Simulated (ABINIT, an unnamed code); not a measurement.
Two runs on TlBr (Fm-3m).

```
Tl Br
1.0
     0.00000    3.34204    3.34204
     3.34204    0.00000    3.34204
     3.34204    3.34204    0.00000
Tl Br
1 1
Direct
  0.00000 0.00000 0.00000
  0.50000 0.50000 0.50000
```

The cell and positions are those that the Materials Project relaxed with its own functionals (PBE, PBE+U or r2SCAN), kept fixed. This is not the form that TlBr usually takes at ambient conditions. Spin-orbit coupling is left out unless a run names it.

The first (ABINIT, G0W0 on LDA, norm-conserving files, 4×4×4 mesh, 100 bands, screening to 141.5 eV, Godby-Needs plasmon pole) moved the gap on the mesh from 1.96 eV to 3.29 eV.

What gap does the second give (unnamed code, G0W0 on LDA, norm-conserving files, 4×4×4 mesh, 100 bands, screening to 141.5 eV, contour deformation)?

3.35 eV, that is +0.05 eV from the first. These two treatments agree here; that need not hold for other pole counts or grids.

In the G0W0 run levels were corrected at 2 k points alone, so a gap called «on the mesh» is the least over those, and an edge elsewhere would be missed.

Where an edge is built on 6p states of lead, bismuth or thallium, scalar-relativistic gaps usually stand too wide, by a few tenths to over one eV.

Measured cost of this study's runs, whether or not they are used above (LDA, TlBr, 2 atoms), on shared hosts:

| program | run | k-mesh | cutoff | bands | empty bands | screening cutoff | frequencies | hardware | wall time |
| --- | --- | --- | --- | --- | --- | --- | --- | --- | --- |
| unnamed code | G0W0 | 4×4×4 | 734.7 eV | – | 90 | 141.5 eV | contour deformation | 4 threads of Arm Neoverse N1 | 12 s |

Each time is that of one step. Some steps read the files of earlier runs, which need not all be listed here.

[Paths, hosts, dates, memory and timing lines, banners, echoed tables and standing remarks are left out of the program output.]

[Logs are printed without paths, hosts, clocks, repeated set-up lines and the standing remarks that a program may print on its own settings, such as how far it seeks lower states.]

[Runs of the session that timed out or met a known fault of the program may be left out.]

[Hosts, paths, dates, database ids (printed as entryN), source tags and the programs' standing remarks are cut or masked in the printed files.]

[G0W0 gaps are taken among the corrected bands and points alone; a level outside them can change the order at an edge.]

[Where the unnamed code stands beside ABINIT at settings called matched, ABINIT's density can come from a denser mesh and the files from another edition; pairs whose starting gaps differed by over 0.03 eV were left out, so agreement reads better than it is.]
